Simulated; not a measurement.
# O_i (4-fold void) (−2) in a 80-atom cell of In2O3 (R-3c)

Wanted: the geometry of O_i (4-fold void) at charge −2 in In2O3 (R-3c), and the states that it brings. We take a cell of 80 host atoms with 1 O put in.

Calculated with an electronic-structure code; plane-wave PAW DFT, r2SCAN; relaxation and single points of a defect supercell at fixed charge in a uniform background.

## 1. The structure

The cell holds 81 atoms: 32 In and 49 O. Its edges and angles: a = 11.607 Å, b = 11.607 Å, c = 11.607 Å, α = 56.7°, β = 56.7°, γ = 56.7°. It derives from In2O3 (space group R-3c). Nearest the centre at fractional (0.233, 0.310, 0.176): O81 at 0.00 Å, O9 at 1.93 Å, O5 at 1.93 Å, O6 at 1.93 Å, In3 at 1.93 Å, In1 at 2.49 Å, In24 at 2.53 Å, In12 at 2.69 Å. The cell carries charge −2.

Known beforehand: the electronic dielectric constant, (5.22, 5.22, 4.98), and the static one, (12.14, 12.14, 15.15), computed on the host (DFPT, PBEsol, on the r2SCAN cell), and a cell off the functional's own equilibrium shifts the ionic part.

The cell's shortest repeat is 11.0 Å.

## 2. Geometry, r2SCAN

Each atom starts 0.05 Å or so off its site in a random direction. Forces are taken at one point at (¼, ¼, ¼). The cell holds 2 electrons more than the neutral one, with a uniform background that keeps it neutral on the whole.

Contents of qm2.relax/input.yaml:

```yaml
crystal:
  lattice:
    - [5.50869548, 3.18044685, 9.70899349]
    - [-5.50869548, 3.18044685, 9.70899349]
    - [0.0, -6.36089361, 9.70899352]
  atoms:
    - { symbol: In, position: [0.32146711, 0.32146711, 0.32146711] }
    - { symbol: In, position: [0.42853289, 0.42853289, 0.42853289] }
    - { symbol: In, position: [0.17853289, 0.17853289, 0.17853289] }
    - { symbol: In, position: [0.07146711, 0.07146711, 0.07146711] }
    - { symbol: O, position: [0.02329444, 0.375, 0.22670556] }
    - { symbol: O, position: [0.375, 0.22670556, 0.02329444] }
    - { symbol: O, position: [0.22670556, 0.02329444, 0.375] }
    - { symbol: O, position: [0.47670556, 0.125, 0.27329444] }
    - { symbol: O, position: [0.27329444, 0.47670556, 0.125] }
    - { symbol: O, position: [0.125, 0.27329444, 0.47670556] }
    - { symbol: In, position: [0.32146711, 0.32146711, 0.82146711] }
    - { symbol: In, position: [0.42853289, 0.42853289, 0.92853289] }
    - { symbol: In, position: [0.17853289, 0.17853289, 0.67853289] }
    - { symbol: In, position: [0.07146711, 0.07146711, 0.57146711] }
    - { symbol: O, position: [0.02329444, 0.375, 0.72670556] }
    - { symbol: O, position: [0.375, 0.22670556, 0.52329444] }
    - { symbol: O, position: [0.22670556, 0.02329444, 0.875] }
    - { symbol: O, position: [0.47670556, 0.125, 0.77329444] }
    - { symbol: O, position: [0.27329444, 0.47670556, 0.625] }
    - { symbol: O, position: [0.125, 0.27329444, 0.97670556] }
    - { symbol: In, position: [0.32146711, 0.82146711, 0.32146711] }
    - { symbol: In, position: [0.42853289, 0.92853289, 0.42853289] }
    - { symbol: In, position: [0.17853289, 0.67853289, 0.17853289] }
    - { symbol: In, position: [0.07146711, 0.57146711, 0.07146711] }
    - { symbol: O, position: [0.02329444, 0.875, 0.22670556] }
    - { symbol: O, position: [0.375, 0.72670556, 0.02329444] }
    - { symbol: O, position: [0.22670556, 0.52329444, 0.375] }
    - { symbol: O, position: [0.47670556, 0.625, 0.27329444] }
    - { symbol: O, position: [0.27329444, 0.97670556, 0.125] }
    - { symbol: O, position: [0.125, 0.77329444, 0.47670556] }
    - { symbol: In, position: [0.32146711, 0.82146711, 0.82146711] }
    - { symbol: In, position: [0.42853289, 0.92853289, 0.92853289] }
    - { symbol: In, position: [0.17853289, 0.67853289, 0.67853289] }
    - { symbol: In, position: [0.07146711, 0.57146711, 0.57146711] }
    - { symbol: O, position: [0.02329444, 0.875, 0.72670556] }
    - { symbol: O, position: [0.375, 0.72670556, 0.52329444] }
    - { symbol: O, position: [0.22670556, 0.52329444, 0.875] }
    - { symbol: O, position: [0.47670556, 0.625, 0.77329444] }
    - { symbol: O, position: [0.27329444, 0.97670556, 0.625] }
    - { symbol: O, position: [0.125, 0.77329444, 0.97670556] }
    - { symbol: In, position: [0.82146711, 0.32146711, 0.32146711] }
    - { symbol: In, position: [0.92853289, 0.42853289, 0.42853289] }
    - { symbol: In, position: [0.67853289, 0.17853289, 0.17853289] }
    - { symbol: In, position: [0.57146711, 0.07146711, 0.07146711] }
    - { symbol: O, position: [0.52329444, 0.375, 0.22670556] }
    - { symbol: O, position: [0.875, 0.22670556, 0.02329444] }
    - { symbol: O, position: [0.72670556, 0.02329444, 0.375] }
    - { symbol: O, position: [0.97670556, 0.125, 0.27329444] }
    - { symbol: O, position: [0.77329444, 0.47670556, 0.125] }
    - { symbol: O, position: [0.625, 0.27329444, 0.47670556] }
    - { symbol: In, position: [0.82146711, 0.32146711, 0.82146711] }
    - { symbol: In, position: [0.92853289, 0.42853289, 0.92853289] }
    - { symbol: In, position: [0.67853289, 0.17853289, 0.67853289] }
    - { symbol: In, position: [0.57146711, 0.07146711, 0.57146711] }
    - { symbol: O, position: [0.52329444, 0.375, 0.72670556] }
    - { symbol: O, position: [0.875, 0.22670556, 0.52329444] }
    - { symbol: O, position: [0.72670556, 0.02329444, 0.875] }
    - { symbol: O, position: [0.97670556, 0.125, 0.77329444] }
    - { symbol: O, position: [0.77329444, 0.47670556, 0.625] }
    - { symbol: O, position: [0.625, 0.27329444, 0.97670556] }
    - { symbol: In, position: [0.82146711, 0.82146711, 0.32146711] }
    - { symbol: In, position: [0.92853289, 0.92853289, 0.42853289] }
    - { symbol: In, position: [0.67853289, 0.67853289, 0.17853289] }
    - { symbol: In, position: [0.57146711, 0.57146711, 0.07146711] }
    - { symbol: O, position: [0.52329444, 0.875, 0.22670556] }
    - { symbol: O, position: [0.875, 0.72670556, 0.02329444] }
    - { symbol: O, position: [0.72670556, 0.52329444, 0.375] }
    - { symbol: O, position: [0.97670556, 0.625, 0.27329444] }
    - { symbol: O, position: [0.77329444, 0.97670556, 0.125] }
    - { symbol: O, position: [0.625, 0.77329444, 0.47670556] }
    - { symbol: In, position: [0.82146711, 0.82146711, 0.82146711] }
    - { symbol: In, position: [0.92853289, 0.92853289, 0.92853289] }
    - { symbol: In, position: [0.67853289, 0.67853289, 0.67853289] }
    - { symbol: In, position: [0.57146711, 0.57146711, 0.57146711] }
    - { symbol: O, position: [0.52329444, 0.875, 0.72670556] }
    - { symbol: O, position: [0.875, 0.72670556, 0.52329444] }
    - { symbol: O, position: [0.72670556, 0.52329444, 0.875] }
    - { symbol: O, position: [0.97670556, 0.625, 0.77329444] }
    - { symbol: O, position: [0.77329444, 0.97670556, 0.625] }
    - { symbol: O, position: [0.625, 0.77329444, 0.97670556] }
    - { symbol: O, position: [0.232823, 0.310221, 0.176441] }
  host:
    repeats: [2, 2, 2]
    atoms:
      - { symbol: In, position: [0.64293421, 0.64293421, 0.64293421] }
      - { symbol: In, position: [0.85706579, 0.85706579, 0.85706579] }
      # ... 8 more atoms of the perfect host
total_charge: -2
basis:
  ecutwfc: 500
  xc_grid: 2
hamiltonian:
  xc: r2scan
  pseudopotentials: { kind: paw, paw: { folder: soft_1 } }
kpoints:
  mp_grid: { grid: [1, 1, 1], shift: [0.25, 0.25, 0.25] }
scf:
  occupations: { method: fixed }
  max_iter: 100
output:
  forces: true
  charged_corrections:
    epsilon: [5.22, 5.22, 4.98]
    static_epsilon: [12.14, 12.14, 15.15]
    defect_position: [0.232823, 0.310221, 0.176441]
relax:
  f_tol: 0.02
  max_steps: 80
  random_displacement: { amplitude: 0.05, seed: 6131 }
checkpoint:
  write: "../qm2.relax.run"
  compress: false
  write_wavefunctions: true
  write_every: 100000
```

Run with:

```sh
$ dft run input.yaml --threads 10 --pin off --max-ram 37683MiB --backend cuda --events-out ev --progress --plain --runs-dir out
```

Numbers of over 12 decimals in the logs are rounded to 6 here.

The program printed:

```text
[... repeated set-up lines and file paths are left out, and long positions are rounded to six places ...]
Engine: dft, x86_64-unknown-linux-gnu
Pseudopotentials: kind: paw
Pseudopotential: In, paw, valence charge 13, recommended cutoff 500 eV (meta_gga), soft_1/In.paw
Pseudopotential: O, paw, valence charge 6, recommended cutoff 500 eV (meta_gga), soft_1/O.paw
Functional definition: r2SCAN
  parameter k0 = 0.174
  parameter k1 = 0.065
  parameter a1 = 4.9479
  exchange = r2scan_x(k0 = k0, k1 = k1, a1 = a1)
  correlation = r2scan_c
device memory: the entry about to start is reckoned to put 5.9 GiB on a device that reports 78.6 GiB free
GPU FFT provider: cuFFT
GPU libraries: cuBLAS 13.8.2, cuFFT 12.4.0, cuSOLVER 12.3.4
Crystal: 81 atoms, lattice volume = 1020.616 Å³
Basis set: ecut = 500 eV, 25859 PW (Γ), exchange–correlation on 180×180×180 points (8 copies of the dense FFT grid, shifted against one another)
Bands: 437, of which v1, the nominal top of the filled ones, is band 356 counted from 1 (355 counted from 0)
Symmetry: 1 space group operations
k-points: 1
Non-local potential: In, projectors of the file, l = 0: 2, l = 1: 2, l = 2: 2, l = 3: 1
Non-local potential: O, projectors of the file, l = 0: 2, l = 1: 2, l = 2: 1
PAW form: soft (Blöchl's): semilocal exchange-correlation on the pseudo side does not see the compensation charge
PAW frozen core: In, regenerated for the run's functional (the file was generated under x = pbe(κ = 0.804, μ = 0.219515), c = pbe(β = 0.066725))
PAW frozen core: O, regenerated for the run's functional (the file was generated under x = pbe(κ = 0.804, μ = 0.219515), c = pbe(β = 0.066725))
PAW one-centre angular grid: In, 590 points (default); XC on 160 Gauss nodes
PAW one-centre angular grid: O, 302 points (default); XC on 160 Gauss nodes
Initial density: superposition of atomic densities (chi_scale 0.1, normalization cell, long waves kept (reshape's long-wave potential 0.29 eV rms))
Initial wavefunctions: pseudopotential atomic-orbital guess
GPU buffer pool allocated for 729000 grid points (all kernels)
GPU transforms: local potential and band sums: pruned to the plane-wave sphere, on 90×90×90
Functional: x = r2scan, c = r2scan; τ floored in thin density (d = 2e-4 eV/Å³)
SCF iter   1: F=—  HF=-207434.548444 eV  |F-HF|=—  |Δ(HF+E_count)|=         —  Δρ=7.35e-2  dr2=4.59e1  dr2_τ=3.91e0  ethr=3.10e-3  ⟨swp⟩=5.0  Hψ=1267  notcnv=0  defer=79
preconditioner: auto → Resta (q_TF=auto, 2.569 Å⁻¹)  ε∞=4.1  [insulator: Δε(μ)=0.569 eV  Ē_g=17.714 eV  n_scr=294 (ndim 8)  ℏωp=31.0 eV  f_vac=0.000  ε∞_Penn≈4.1]
SCF iter   2: F=—  HF=-207432.132134 eV  |F-HF|=—  |Δ(HF+E_count)|=    2.42e0  Δρ=5.35e-2  dr2=2.81e1  dr2_τ=2.05e0  ethr=3.10e-3  ⟨swp⟩=2.0  Hψ=833  notcnv=0  defer=79
SCF iter   3: F=—  HF=-207435.300917 eV  |F-HF|=—  |Δ(HF+E_count)|=    3.17e0  Δρ=5.88e-2  dr2=5.71e1  dr2_τ=3.50e0  ethr=3.10e-3  ⟨swp⟩=4.0  Hψ=801  notcnv=0  defer=77
SCF iter   4: F=—  HF=-207430.725950 eV  |F-HF|=—  |Δ(HF+E_count)|=    4.57e0  Δρ=1.93e-2  dr2=2.82e0  dr2_τ=2.05e-1  ethr=3.10e-3  ⟨swp⟩=3.0  Hψ=834  notcnv=0  defer=79
SCF iter   5: F=—  HF=-207430.420378 eV  |F-HF|=—  |Δ(HF+E_count)|=   3.06e-1  Δρ=1.26e-2  dr2=1.02e0  dr2_τ=4.62e-2  ethr=3.96e-4  ⟨swp⟩=2.0  Hψ=833  notcnv=0  defer=79
SCF iter   6: F=—  HF=-207430.643593 eV  |F-HF|=—  |Δ(HF+E_count)|=   2.23e-1  Δρ=2.62e-2  dr2=9.71e0  dr2_τ=3.64e-1  ethr=1.43e-4  ⟨swp⟩=2.0  Hψ=833  notcnv=0  defer=79  recentre
SCF iter   7: F=—  HF=-207430.537048 eV  |F-HF|=—  |Δ(HF+E_count)|=   1.07e-1  Δρ=1.03e-2  dr2=1.20e0  dr2_τ=4.72e-2  ethr=1.43e-4  ⟨swp⟩=3.0  Hψ=721  notcnv=0  defer=79
SCF iter   8: F=—  HF=-207430.473024 eV  |F-HF|=—  |Δ(HF+E_count)|=   6.40e-2  Δρ=7.39e-3  dr2=7.34e-1  dr2_τ=2.59e-2  ethr=1.43e-4  ⟨swp⟩=2.0  Hψ=479  notcnv=0  defer=78
SCF iter   9: F=—  HF=-207430.430182 eV  |F-HF|=—  |Δ(HF+E_count)|=   4.28e-2  Δρ=4.86e-3  dr2=3.32e-1  dr2_τ=1.05e-2  ethr=1.03e-4  ⟨swp⟩=2.0  Hψ=369  notcnv=0  defer=74
SCF iter  10: F=—  HF=-207430.416904 eV  |F-HF|=—  |Δ(HF+E_count)|=   1.33e-2  Δρ=2.78e-3  dr2=3.99e-2  dr2_τ=1.83e-3  ethr=4.67e-5  ⟨swp⟩=2.0  Hψ=369  notcnv=0  defer=76
SCF iter  11: F=—  HF=-207430.419856 eV  |F-HF|=—  |Δ(HF+E_count)|=   2.95e-3  Δρ=7.98e-3  dr2=5.80e-1  dr2_τ=2.26e-2  ethr=5.61e-6  ⟨swp⟩=3.0  Hψ=834  notcnv=0  defer=79  recentre
SCF iter  12: F=—  HF=-207430.433274 eV  |F-HF|=—  |Δ(HF+E_count)|=   1.34e-2  Δρ=1.97e-2  dr2=5.33e0  dr2_τ=1.79e-1  ethr=5.61e-6  ⟨swp⟩=2.0  Hψ=723  notcnv=0  defer=79
SCF iter  13: F=—  HF=-207430.446021 eV  |F-HF|=—  |Δ(HF+E_count)|=   1.27e-2  Δρ=7.67e-3  dr2=6.70e-1  dr2_τ=2.75e-2  ethr=5.61e-6  ⟨swp⟩=3.0  Hψ=724  notcnv=0  defer=79
SCF iter  14: F=—  HF=-207430.426060 eV  |F-HF|=—  |Δ(HF+E_count)|=   2.00e-2  Δρ=5.93e-3  dr2=4.59e-1  dr2_τ=1.09e-2  ethr=5.61e-6  ⟨swp⟩=2.0  Hψ=832  notcnv=0  defer=79
SCF iter  15: F=—  HF=-207430.412378 eV  |F-HF|=—  |Δ(HF+E_count)|=   1.37e-2  Δρ=1.62e-3  dr2=2.56e-2  dr2_τ=5.83e-4  ethr=5.61e-6  ⟨swp⟩=2.0  Hψ=723  notcnv=0  defer=77
SCF iter  16: F=—  HF=-207430.416600 eV  |F-HF|=—  |Δ(HF+E_count)|=   4.22e-3  Δρ=7.28e-3  dr2=6.85e-1  dr2_τ=2.38e-2  ethr=3.59e-6  ⟨swp⟩=2.0  Hψ=722  notcnv=0  defer=76  recentre
[...]
relax step   9: F+E_penalty+E_count = -207435.89511793 eV  Δ(F+E_penalty+E_count) = -7.932e-2 eV  max|allowed force component| = 1.929e-1 eV/Å  Δτ_max = 0.1500 Å  (7 SCF iters, dr2 threshold 5.41e-6 eV, accepted)
relax step  10: F+E_penalty+E_count = -207436.00921425 eV  Δ(F+E_penalty+E_count) = -1.141e-1 eV  max|allowed force component| = 2.691e-1 eV/Å  Δτ_max = 0.2000 Å  (7 SCF iters, dr2 threshold 2.41e-5 eV, accepted)
relax step  11: F+E_penalty+E_count = -207436.17678808 eV  Δ(F+E_penalty+E_count) = -1.676e-1 eV  max|allowed force component| = 4.750e-1 eV/Å  Δτ_max = 0.2000 Å  (6 SCF iters, dr2 threshold 5.77e-5 eV, accepted)
relax step  12: F+E_penalty+E_count = -207436.31319345 eV  Δ(F+E_penalty+E_count) = -1.364e-1 eV  max|allowed force component| = 3.153e-1 eV/Å  Δτ_max = 0.1949 Å  (5 SCF iters, dr2 threshold 1.00e-4 eV, accepted)
relax step  13: F+E_penalty+E_count = -207436.37440051 eV  Δ(F+E_penalty+E_count) = -6.121e-2 eV  max|allowed force component| = 2.170e-2 eV/Å  Δτ_max = 0.1000 Å  (6 SCF iters, dr2 threshold 4.38e-5 eV, accepted)
relax step  14: F+E_penalty+E_count = -207436.37441388 eV  Δ(F+E_penalty+E_count) = -1.337e-5 eV  max|allowed force component| = 2.144e-2 eV/Å  Δτ_max = 0.0000 Å  (5 SCF iters, accepted)
[...]
relax step  15: F+E_penalty+E_count = -207436.37479374 eV  Δ(F+E_penalty+E_count) = -3.799e-4 eV  max|allowed force component| = 2.427e-3 eV/Å  Δτ_max = 0.0051 Å  (6 SCF iters, accepted)
NSCF: frozen V_eff on 1 k-points
the band table was solved once a step of the walk had ended and its energy, with any forces and stress, was formed, with the checks that follow a solve (2123 applications of the Hamiltonian). They found nothing against the state; [...]
iter 1 solved again at ethr=6.99e-12 eV; its pass at ethr=3.10e-3 eV (dr2=4.98e-8 eV) is discarded
SCF iter   1: F=—  HF=-207436.374794 eV  |F-HF|=—  |Δ(HF+E_count)|=         —  Δρ=2.57e-6  dr2=4.90e-8  dr2_τ=6.25e-9  ethr=6.99e-12  ⟨swp⟩=2.0  Hψ=1570  notcnv=0
SCF iter   2: F=-207436.374794 eV  HF=-207436.374794 eV  |F-HF|=3.52e-9  |Δ(HF+E_count)|=   6.58e-9  Δρ=1.04e-6  dr2=8.39e-9  dr2_τ=1.43e-9  ethr=6.88e-12  ⟨swp⟩=4.0  Hψ=1109  notcnv=0
SCF 16 converged in 2 iterations: F = -207436.374794 eV  dr2 = 8.39e-9
NSCF: frozen V_eff on 1 k-points
the band table was solved once a step of the walk had ended and its energy, with any forces and stress, was formed, with the checks that follow a solve (1594 applications of the Hamiltonian). They found nothing against the state; [...]
SCF converged after 2 iterations
Free energy (F): -207436.374794 eV
Harris-Foulkes:  -207436.374794 eV  (|F-HF|=3.52e-9)
Internal energy: -207436.374794 eV  (E = F + TS)
E sigma→0 (E₀):  -207436.374794 eV
Fermi energy:    9.481070 eV
--- Per-component energies (eV) ---
  E_band       = -129.883297
  E_kinetic    = 15410.559683
  E_local      = -45051.106904  (includes V_loc(G=0)·N_el)
  E_nonlocal   = 13121.163457
  E_hartree    = 17741.848819
  E_xc         = -7654.613067
  E_vxc        = -7978.759346  (∫ρ·V_xc dr)
  E_paw        = -143787.190890  (= ΣΔE_a)
  E_vpaw       = -11629.128967  (= ΣTr[D̂ρ^β])
  E_aug_tail   = 0.010029  (compensation charges beyond the density's cutoff)
  E_vtau       = 513.681214  (kinetic-family band-sum trace: ∫τ·v_τ [+ j·A + Jᵃ·Aᵃ] dr)
  E_ewald      = -57246.378393
  E_core_change = 29.332471  (= ΣΔE_core)
  E_smearing   = -0.000000  (= −TS)
  E_closure    = -0.000000  (closes the sum)
  E_deformation_potential = -35.557141  (in the stress; not in F)
  Σ components = -207436.374794   (vs F -207436.374794, Δ=0.00e0)
--- Forces (eV/Å), atoms counted from 1 ---
  atom   1  In    -0.00004153    -0.00080753     0.00142532
  atom   2  In     0.00012926     0.00015737    -0.00041253
  atom   3  In    -0.00005448    -0.00049831     0.00029157
  [... 1 atom left out ...]
  atom   5  O      0.00027025    -0.00006997     0.00036048
  atom   6  O     -0.00081080    -0.00034199     0.00000291
  [... 1 atom left out ...]
  atom   8  O     -0.00031308    -0.00050409     0.00008580
  atom   9  O      0.00063156    -0.00159329    -0.00106969
  atom  10  O     -0.00018371    -0.00053438     0.00018424
  [... 1 atom left out ...]
  atom  12  In    -0.00016907     0.00148823     0.00059489
  [... 11 atoms left out ...]
  atom  24  In     0.00003209    -0.00040685    -0.00064649
  [... 56 atoms left out ...]
  atom  81  O      0.00009150     0.00033640     0.00080902
  max |Σ_I F_I| component: 1.12e-3 eV/Å
--- Charged-cell corrections in eV (Makov–Payne, q = -2.000 e, ε = [12.140, 12.140, 15.150]) ---
  F (periodic)     = -207436.374794  (uncorrected; the corrections below are reported, never added to it)
  E_corr1          = +0.631998  (monopole, q²α_M/2ε̄L, of the cell on which ε is isotropic)
  F Makov-Payne    = -207435.742795  (F + E_corr1; no measured alignment; for a localised charge, not one spread in a band: unchecked)
  no potential alignment in this run, which stands beside a crystal: run the host's input off dft write-host-input, and read the two finished runs by dft place-levels (neither reads a slab, a wire or a sheet, whose cell leaves a vacuum)
--- Band table (eV) ---
  k-point 0: bands = ["-9.9178", "-9.6516", "-9.5981", "-9.5120", [... 429 left out ...] "19.8487", "19.9867", "20.0526", "20.0875"]
--- Relaxed structure (15 steps of the walk, 14 accepted, 0 SCFs on fresh bases) ---
  F+E_penalty+E_count = -207436.37479374 eV   max|allowed force component| = 2.427e-3 eV/Å
  atoms:
    - { symbol: In, position: [0.322917, 0.315802, 0.301861] }
    - { symbol: In, position: [0.425291, 0.425671, 0.425358] }
    - { symbol: In, position: [0.192024, 0.178134, 0.173220] }
    [... 1 atom left out ...]
    - { symbol: O, position: [0.020325, 0.378895, 0.226233] }
    - { symbol: O, position: [0.401934, 0.121666, -0.007568] }
    [... 1 atom left out ...]
    - { symbol: O, position: [0.494735, 0.104112, 0.300707] }
    - { symbol: O, position: [0.267648, 0.512096, 0.118940] }
    - { symbol: O, position: [0.124478, 0.274770, 0.473201] }
    [... 1 atom left out ...]
    - { symbol: In, position: [0.422586, 0.433034, 0.938015] }
    [... 11 atoms left out ...]
    - { symbol: In, position: [0.071812, 0.576586, 0.075987] }
    [... 56 atoms left out ...]
    - { symbol: O, position: [0.344583, 0.260223, 0.130937] }
```

The job ended after 20 s (1 × NVIDIA H100 80GB HBM3 with 10 threads of AMD EPYC 7R13 (Zen 3), shared host; peak memory 2.1 GiB).

Step by step:

```tsv
step	energy less that of the first step (eV)	largest force component (eV/Å)
1	0.0000	4.6924
2	-2.7287	1.7900
3	-3.8834	1.3023
4	-4.5638	1.3501
5	-5.1482	0.7888
6	-5.1116	1.0378
7	-5.3414	0.2684
8	-5.4042	0.2160
9	-5.4836	0.1929
10	-5.5977	0.2691
11	-5.7652	0.4750
12	-5.9016	0.3153
13	-5.9629	0.0217
14	-5.9629	0.0214
15	-5.9632	0.0024
```

Relaxation step 6 was tried and not accepted.

The atoms that moved most (Å, from the sites as typed, ahead of the random displacement, the mean shift of all atoms taken out):

```tsv
atom	dx	dy	dz	length
O6	0.724	-0.049	-1.055	1.281
O81	0.888	0.489	0.160	1.026
O8	0.211	-0.181	0.241	0.368
O29	0.015	-0.294	-0.219	0.367
O9	-0.229	0.136	0.233	0.354
O18	-0.038	0.246	-0.210	0.325
In32	-0.152	0.005	0.252	0.294
In1	0.036	0.114	-0.229	0.258
```

The largest force component ends at 0.0024 eV/Å, within the tolerance of 0.02 eV/Å. The energy fell by 5.96 eV, counted from the randomly displaced start.

Neighbours of O81 at the end:

```tsv
atom	distance (Å)
In3	2.161
In12	2.165
In44	2.215
In1	2.257
O6	2.470
O9	2.487
O8	2.566
O60	2.772
```

(Continued in part 2 of 2.)

[Logs are printed without paths, hosts, clocks, repeated set-up lines and the standing remarks that a program may print on its own settings, such as how far it seeks lower states.]

[Hosts, paths, dates, database ids (printed as entryN), source tags and the programs' standing remarks are cut or masked in the printed files.]

[A defect's name tells the site on which it was built; relaxed atoms can leave that site.]

[For some hosts the program warned that the k-mesh of the response run may be too coarse for force constants and the static dielectric constant; such warnings are not shown here.]
